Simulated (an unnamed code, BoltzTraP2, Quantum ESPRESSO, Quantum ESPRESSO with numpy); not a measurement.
# Quantum ESPRESSO and the unnamed code on the carriers of KF, part 3 of 4

Wanted: the same band-edge quantities of KF from two programs at one cell.

Quantum ESPRESSO 7.5 and the unnamed code; DFT LDA, scalar-relativistic, plane waves, GBRV ultrasoft pseudopotentials (the session's first sound run).

So far. Step 2 (Ground state, Quantum ESPRESSO): At this level the gap is 7.21 eV on the k-mesh of the self-consistent run, which can miss the band edges. Step 4 (Effective masses, Quantum ESPRESSO): The refined gap is 7.205 eV, within a few meV of the value on the ground-state mesh.

**6. Deformation potentials, Quantum ESPRESSO**

Levels of different cells share no zero. Differences between bands need none; single edges are taken against the potential at the nuclei.

Numbers from this step:

| Quantity | Value |
| --- | --- |
| bulk modulus | 52.7 GPa |
| conduction volume potential | -7.191 eV, from the electrostatic potential at the nuclei |
| valence volume potential | 1.719 eV, from the electrostatic potential at the nuclei |
| C11 | 118.7 GPa |
| C12 | 19.6 GPa |
| C44 | 16.9 GPa |
| effective acoustic potentials | 7.19 eV, electrons, as the scattering model takes them: the volume part, with a shear part where a uniaxial potential or b and d were obtained; below cubic symmetry the r.m.s. over the strain directions that were run, each counted once |
| volume deformation potential of the gap | -8.91 eV, dE_gap/dlnV |
| pressure coefficient of the gap | 169.1 meV/GPa |

Central differences at +-0.01; hydro per unit volume strain; trig: xy = yz = xz; mean over a degenerate set; potential at the nuclei: smooth potential under a Gaussian of 0.2 Å, mean over atoms; neither reference gives absolute potentials. Deformation, by row:

| strain | band | point | kx (Å⁻¹) | ky (Å⁻¹) | kz (Å⁻¹) | dE/d(strain), from the electrostatic potential at the nuclei (eV) | the same from the deepest semicore band (eV) | lowest branch less the mean (eV) | highest branch less the mean (eV) |
| --- | --- | --- | --- | --- | --- | --- | --- | --- | --- |
| hydro | conduction | Γ | 0 | 0 | 0 | -7.191 | - | - | - |
| hydro | valence | M | 0 | -1.019 | -1.019 | 1.719 | - | - | - |
| zz | conduction | Γ | 0 | 0 | 0 | -7.185 | - | - | - |
| zz | valence | M | 0 | -1.019 | -1.019 | 3.022 | - | - | - |
| zz | valence | M | -1.019 | -1.019 | 0 | -0.889 | - | - | - |
| trig | conduction | Γ | 0 | 0 | 0 | 0.04 | - | - | - |
| trig | valence | M | 0 | -1.019 | -1.019 | -0.011 | - | - | - |

One per cent more volume, by uniform scaling, moves the gap of 7.21 eV by -89 meV.

**7. Zone-centre phonons and dielectric response, Quantum ESPRESSO**

Polar scattering is set by the two dielectric constants and the longitudinal optical modes, which linear response at the zone centre gives.

This step: DFT LDA, scalar-relativistic, plane waves, GBRV ultrasoft pseudopotentials (Quantum ESPRESSO 7.5).

ph.in

```
phonons
&inputph
   prefix = 'x'
   outdir = './tmp'
   fildyn = 'g.dyn'
   tr2_ph = 1.0d-16
   epsil = .true.
/
0.000000000 0.000000000 0.000000000
```

scf.in

```
&control
   calculation = 'scf'
   prefix = 'x'
   outdir = './tmp'
   pseudo_dir = './pseudo'
   tprnfor = .true.
   tstress = .true.
/
&system
   ibrav = 0
   nat = 2
   ntyp = 2
   ecutwfc = 45.0
   ecutrho = 270.0
   occupations = 'fixed'
   nbnd = 10
/
&electrons
   conv_thr = 1.0d-12
   mixing_beta = 0.7
   electron_maxstep = 100
/
ATOMIC_SPECIES
 K      39.0983  K.upf
 F      18.9984  F.upf
CELL_PARAMETERS angstrom
     3.082856486    0.000000000    0.000000000
     0.000000000    3.082856486    0.000000000
     0.000000000    0.000000000    3.082856486
ATOMIC_POSITIONS crystal
 K      0.000000000   0.000000000   0.000000000
 F      0.500000000   0.500000000   0.500000000
K_POINTS automatic
 6 6 6 0 0 0
```

The run is started by

```sh
$ OMP_NUM_THREADS=1 mpirun -n 4 ph.x -nk 4 -in ph.in > ph.out
```

Output:

```text
[banner, memory and clock lines left out]
Program PHONON v.7.5

     ./tmp/x.save/

     IMPORTANT: XC functional enforced from input :
     Exchange-correlation= PZ
                           (   1   1   0   0   0   0   0)
     Any further DFT definition will be discarded
     Please, verify this is what you really want

     G-vector sticks info

     Reading collected, re-writing distributed wavefunctions in ./tmp/

     Number and degeneracy of irreps per q-point
       N         xq(1)         xq(2)         xq(3)   N irreps
       1   0.000000000   0.000000000   0.000000000       2
        3   3

     Calculation of q =    0.0000000   0.0000000   0.0000000

     phonons

     bravais-lattice index     =            0
     lattice parameter (alat)  =       5.8258  a.u.
     unit-cell volume          =     197.7227 (a.u.)^3
     number of atoms/cell      =            2
     number of atomic types    =            2
     kinetic-energy cut-off    =      45.0000  Ry
     charge density cut-off    =     270.0000  Ry
     convergence threshold     =      1.0E-16
     beta                      =       0.7000
     number of iterations used =            4
     Exchange-correlation= PZ
                           (   1   1   0   0   0   0   0)

     celldm(1)=    5.82575  celldm(2)=    0.00000  celldm(3)=    0.00000
     celldm(4)=    0.00000  celldm(5)=    0.00000  celldm(6)=    0.00000

     crystal axes: (cart. coord. in units of alat)
               a(1) = (  1.0000  0.0000  0.0000 )
               a(2) = (  0.0000  1.0000  0.0000 )
               a(3) = (  0.0000  0.0000  1.0000 )

     reciprocal axes: (cart. coord. in units 2 pi/alat)
               b(1) = (  1.0000  0.0000  0.0000 )
               b(2) = (  0.0000  1.0000  0.0000 )
               b(3) = (  0.0000  0.0000  1.0000 )

     Atoms inside the unit cell:

     Cartesian axes

     site n.  atom      mass           positions (alat units)
        1  K      39.0983   tau(    1) = (    0.00000    0.00000    0.00000  )
        2  F      18.9984   tau(    2) = (    0.50000    0.50000    0.50000  )

     Computing dynamical matrix for
                    q = (   0.0000000   0.0000000   0.0000000 )

     49 Sym.Ops. (with q -> -q+G )

     G cutoff =  232.1178  (  14795 G-vectors)     FFT grid: ( 32, 32, 32)
     G cutoff =  154.7452  (   8121 G-vectors)  smooth grid: ( 25, 25, 25)
     number of k points=    20
                       cart. coord. in units 2pi/alat
        k(    1) = (   0.0000000   0.0000000   0.0000000), wk =   0.0092593
        k(    2) = (   0.0000000   0.0000000   0.1666667), wk =   0.0555556
        k(    3) = (   0.0000000   0.0000000   0.3333333), wk =   0.0555556
        k(    4) = (   0.0000000   0.0000000  -0.5000000), wk =   0.0277778
        k(    5) = (   0.0000000   0.1666667   0.1666667), wk =   0.1111111
        k(    6) = (   0.0000000   0.1666667   0.3333333), wk =   0.2222222
        k(    7) = (   0.0000000   0.1666667  -0.5000000), wk =   0.1111111
        k(    8) = (   0.0000000   0.3333333   0.3333333), wk =   0.1111111
        k(    9) = (   0.0000000   0.3333333  -0.5000000), wk =   0.1111111
        k(   10) = (   0.0000000  -0.5000000  -0.5000000), wk =   0.0277778
        k(   11) = (   0.1666667   0.1666667   0.1666667), wk =   0.0740741
        k(   12) = (   0.1666667   0.1666667   0.3333333), wk =   0.2222222
        k(   13) = (   0.1666667   0.1666667  -0.5000000), wk =   0.1111111
        k(   14) = (   0.1666667   0.3333333   0.3333333), wk =   0.2222222
        k(   15) = (   0.1666667   0.3333333  -0.5000000), wk =   0.2222222
        k(   16) = (   0.1666667  -0.5000000  -0.5000000), wk =   0.0555556
        k(   17) = (   0.3333333   0.3333333   0.3333333), wk =   0.0740741
        k(   18) = (   0.3333333   0.3333333  -0.5000000), wk =   0.1111111
        k(   19) = (   0.3333333  -0.5000000  -0.5000000), wk =   0.0555556
        k(   20) = (  -0.5000000  -0.5000000  -0.5000000), wk =   0.0092593

     PseudoPot. # 1 for K  read from file:
     ./pseudo/K.upf
     Pseudo is Ultrasoft + core correction, Zval =  9.0
     Using radial grid of  841 points,  6 beta functions with:
                l(1) =   0
                l(2) =   0
                l(3) =   1
                l(4) =   1
                l(5) =   2
                l(6) =   2
     Q(r) pseudized with  6 coefficients,  rinner =    1.500   1.500   1.500
                                                       1.500   1.500

     PseudoPot. # 2 for F  read from file:
     ./pseudo/F.upf
     Pseudo is Ultrasoft, Zval =  7.0
     Using radial grid of  799 points,  4 beta functions with:
                l(1) =   0
                l(2) =   0
                l(3) =   1
                l(4) =   1
     Q(r) pseudized with  8 coefficients,  rinner =    0.950   0.950   0.950

     Mode symmetry, O_h (m-3m)  point group:

     Electric field:
     Dielectric constant
     Born effective charges as d Force / d E

     Atomic displacements:
     There are    2 irreducible representations

     Representation     1      3 modes -  To be done

     Representation     2      3 modes -  To be done

     Alpha used in Ewald sum =   2.7000

     Electric Fields Calculation

      thresh= 1.000E-02 alpha_mix =  0.700 |ddv_scf|^2 =  6.431E-08

      thresh= 2.536E-05 alpha_mix =  0.700 |ddv_scf|^2 =  8.791E-09

      thresh= 9.376E-06 alpha_mix =  0.700 |ddv_scf|^2 =  4.431E-11

      thresh= 6.657E-07 alpha_mix =  0.700 |ddv_scf|^2 =  1.882E-12

      thresh= 1.372E-07 alpha_mix =  0.700 |ddv_scf|^2 =  9.043E-15

      thresh= 9.509E-09 alpha_mix =  0.700 |ddv_scf|^2 =  1.514E-16

      thresh= 1.231E-09 alpha_mix =  0.700 |ddv_scf|^2 =  2.143E-18

     End of electric fields calculation

          Dielectric constant in cartesian axis

          (       2.307664271       0.000000000       0.000000000 )
          (       0.000000000       2.307664271       0.000000000 )
          (       0.000000000       0.000000000       2.307664271 )

          Effective charges (d Force / dE) in cartesian axis without acoustic sum rule applied (asr)

           atom    1  K     Mean Z*:        1.18568
      Ex  (        1.18568        0.00000        0.00000 )
      Ey  (        0.00000        1.18568        0.00000 )
      Ez  (        0.00000        0.00000        1.18568 )
           atom    2  F     Mean Z*:       -1.19021
      Ex  (       -1.19021        0.00000        0.00000 )
      Ey  (        0.00000       -1.19021        0.00000 )
      Ez  (        0.00000        0.00000       -1.19021 )

          Effective charges Sum: Mean:       -0.00454
             -0.00454        0.00000        0.00000
              0.00000       -0.00454        0.00000
              0.00000        0.00000       -0.00454

          Effective charges (d Force / dE) in cartesian axis with asr applied:
           atom    1  K     Mean Z*:        1.18794
      E*x (        1.18794        0.00000        0.00000 )
      E*y (        0.00000        1.18794        0.00000 )
      E*z (        0.00000        0.00000        1.18794 )
           atom    2  F     Mean Z*:       -1.18794
      E*x (       -1.18794        0.00000        0.00000 )
      E*y (        0.00000       -1.18794        0.00000 )
      E*z (        0.00000        0.00000       -1.18794 )

     Representation #   1 modes #   1   2   3

     Self-consistent Calculation

      thresh= 1.000E-02 alpha_mix =  0.700 |ddv_scf|^2 =  2.194E-06

      thresh= 1.481E-04 alpha_mix =  0.700 |ddv_scf|^2 =  1.629E-08

      thresh= 1.276E-05 alpha_mix =  0.700 |ddv_scf|^2 =  1.503E-09

      thresh= 3.876E-06 alpha_mix =  0.700 |ddv_scf|^2 =  4.149E-12

      thresh= 2.037E-07 alpha_mix =  0.700 |ddv_scf|^2 =  2.903E-14

      thresh= 1.704E-08 alpha_mix =  0.700 |ddv_scf|^2 =  1.145E-16

      thresh= 1.070E-09 alpha_mix =  0.700 |ddv_scf|^2 =  1.344E-18

     End of self-consistent calculation

     Convergence has been achieved

     Representation #   2 modes #   4   5   6

     Self-consistent Calculation

      thresh= 1.000E-02 alpha_mix =  0.700 |ddv_scf|^2 =  2.035E-06

      thresh= 1.426E-04 alpha_mix =  0.700 |ddv_scf|^2 =  2.075E-07

      thresh= 4.555E-05 alpha_mix =  0.700 |ddv_scf|^2 =  4.265E-10

      thresh= 2.065E-06 alpha_mix =  0.700 |ddv_scf|^2 =  2.934E-13

      thresh= 5.417E-08 alpha_mix =  0.700 |ddv_scf|^2 =  4.090E-15

      thresh= 6.395E-09 alpha_mix =  0.700 |ddv_scf|^2 =  5.075E-17

     End of self-consistent calculation

     Convergence has been achieved

     Number of q in the star =    1
     List of q in the star:
          1   0.000000000   0.000000000   0.000000000

          Dielectric constant in cartesian axis

          (       2.307664271       0.000000000       0.000000000 )
          (       0.000000000       2.307664271       0.000000000 )
          (       0.000000000       0.000000000       2.307664271 )

          Effective charges (d Force / dE) in cartesian axis without acoustic sum rule applied (asr)

           atom    1  K     Mean Z*:        1.18568
      Ex  (        1.18568        0.00000        0.00000 )
      Ey  (        0.00000        1.18568        0.00000 )
      Ez  (        0.00000        0.00000        1.18568 )
           atom    2  F     Mean Z*:       -1.19021
      Ex  (       -1.19021        0.00000        0.00000 )
      Ey  (        0.00000       -1.19021        0.00000 )
      Ez  (        0.00000        0.00000       -1.19021 )

          Effective charges Sum: Mean:       -0.00454
             -0.00454        0.00000        0.00000
              0.00000       -0.00454        0.00000
              0.00000        0.00000       -0.00454

          Effective charges (d Force / dE) in cartesian axis with asr applied:
           atom    1  K     Mean Z*:        1.18794
      E*x (        1.18794        0.00000        0.00000 )
      E*y (        0.00000        1.18794        0.00000 )
      E*z (        0.00000        0.00000        1.18794 )
           atom    2  F     Mean Z*:       -1.18794
      E*x (       -1.18794        0.00000        0.00000 )
      E*y (        0.00000       -1.18794        0.00000 )
      E*z (        0.00000        0.00000       -1.18794 )

     Diagonalizing the dynamical matrix

     q = (    0.000000000   0.000000000   0.000000000 )

 **************************************************************************
     freq (    1) =      -0.319003 [THz] =     -10.640803 [cm-1]
     freq (    2) =      -0.319003 [THz] =     -10.640803 [cm-1]
     freq (    3) =      -0.319003 [THz] =     -10.640803 [cm-1]
     freq (    4) =       5.436268 [THz] =     181.334367 [cm-1]
     freq (    5) =       5.436268 [THz] =     181.334367 [cm-1]
     freq (    6) =       5.436268 [THz] =     181.334367 [cm-1]
 **************************************************************************

     Mode symmetry, O_h (m-3m)  point group:

     freq (   1-   3) =        -10.6  [cm-1]   --> T_1u G_15  G_4- I
     freq (   4-   6) =        181.3  [cm-1]   --> T_1u G_15  G_4- I
```

Numbers from this step:

```
Γ frequencies : -10.64, -10.64, -10.64, 181.3, 181.3, 181.3 cm⁻¹ (negative: imaginary), no sum rule, no LO-TO term
Γ symmetry    : T_1u G_15 G_4- I, T_1u G_15 G_4- I, T_1u G_15 G_4- I, T_1u G_15 G_4- I, T_1u G_15 G_4- I, T_1u G_15 G_4- I
```

ε∞:

```
2.31 0.00 0.00
0.00 2.31 0.00
0.00 0.00 2.31
```

Born charge (rows field, columns displacement), before the sum rule (e), principal values of the symmetric part by kind of site:

```csv
atom,atoms with these values,low,middle,high,mean
K1,1,1.19,1.19,1.19,1.19
F2,1,-1.19,-1.19,-1.19,-1.19
```

In full for K1:

```
1.19 0.00 0.00
0.00 1.19 0.00
0.00 0.00 1.19
```

Normalised displacements of the dynamical-matrix file; no sum rule. The modes at Γ (shares of kinetic energy by element, %) (negative means imaginary):

| mode | frequency (cm⁻¹) | symmetry | K % | F % |
| --- | --- | --- | --- | --- |
| 1 | -10.6 | T_1u G_15 G_4- I | 67 | 33 |
| 2 | -10.6 | T_1u G_15 G_4- I | 67 | 33 |
| 3 | -10.6 | T_1u G_15 G_4- I | 67 | 33 |
| 4 | 181.3 | T_1u G_15 G_4- I | 33 | 67 |
| 5 | 181.3 | T_1u G_15 G_4- I | 33 | 67 |
| 6 | 181.3 | T_1u G_15 G_4- I | 33 | 67 |

Displacements in mode 5 (181.3 cm⁻¹), the largest set to 1:
```
K1   0.00  0.00 -0.49
F2   0.00  0.00  1.00
```

The three lowest modes stand at up to 11 cm⁻¹ in size, where pure translations would give zero.

**8. Modes, infrared intensities and the static constant, Quantum ESPRESSO**

The dynamical matrix is diagonalised with the sum rule, and the modes' dipoles give the ionic part of the static constant.

dynmat.in

```
&input
   fildyn = 'g.dyn'
   asr = 'simple'
   fileig = 'dynmat.eig'
   lperm = .true.
/
```

The run is started by

```sh
$ dynmat.x -in dynmat.in > dynmat.out
```

Output:

```text
[banner, memory and clock lines left out]
Program DYNMAT v.7.5

     Reading Dynamical Matrix from file g.dyn
     ...Force constants read
     ...epsilon and Z* read
     A direction for q was not specified:TO-LO splitting will be absent

     Polarizability (A^3 units)
     multiply by 0.696433 for Clausius-Mossotti correction
         3.048922    0.000000    0.000000
         0.000000    3.048922    0.000000
         0.000000    0.000000    3.048922

     IR activities are in (D/A)^2/amu units

# mode   [cm-1]    [THz]      IR
    1     -0.00   -0.0000    0.0000
    2      0.00    0.0000    0.0000
    3      0.00    0.0000    0.0000
    4    181.68    5.4465    2.5465
    5    181.68    5.4465    2.5465
    6    181.68    5.4465    2.5465

Electronic dielectric permittivity tensor (relative, adimensional)
         2.307664    0.000000    0.000000
         0.000000    2.307664    0.000000
         0.000000    0.000000    2.307664

 ... with zone-center polar mode contributions
         7.923776   -0.000000    0.000000
        -0.000000    7.923776   -0.000000
         0.000000   -0.000000    7.923776
```

Numbers from this step:

```
frequencies : 0, 0, 0, 181.7, 181.7, 181.7 cm⁻¹
```

Unit eigenvectors of the mass-weighted matrix after the sum rule; no LO-TO term. The modes at Γ (shares of kinetic energy by element, %):

| mode | frequency (cm⁻¹) | symmetry | K % | F % |
| --- | --- | --- | --- | --- |
| 1 | 0.0 | T_1u G_15 G_4- I | 67 | 33 |
| 2 | 0.0 | T_1u G_15 G_4- I | 67 | 33 |
| 3 | 0.0 | T_1u G_15 G_4- I | 67 | 33 |
| 4 | 181.7 | T_1u G_15 G_4- I | 33 | 67 |
| 5 | 181.7 | T_1u G_15 G_4- I | 33 | 67 |
| 6 | 181.7 | T_1u G_15 G_4- I | 33 | 67 |

Each mode apart, no LO-TO term. Lines of the infrared spectrum (strongest = 100):

| position (cm⁻¹) | lines merged | label | IR intensity, relative |
| --- | --- | --- | --- |
| 182 | 3 | T_1u G_15 G_4- I | 100 |

ε₀ (ions relaxed, fixed cell):

```
7.92 0.00 0.00
0.00 7.92 0.00
0.00 0.00 7.92
```

The highest mode in this list at Γ, 181.7 cm⁻¹, has its largest share on F (67 % of the kinetic energy). The strongest infrared line lies at 182 cm⁻¹ (T_1u G_15 G_4- I).

(Part 3 of 4 ends here.)

[Launcher and loader lines and one remark on files are left out of these logs.]

[Logs are printed without paths, hosts, clocks, repeated set-up lines and the standing remarks that a program may print on its own settings, such as how far it seeks lower states.]

[Hosts, paths, dates, database ids (printed as entryN), source tags and the programs' standing remarks are cut or masked in the printed files.]
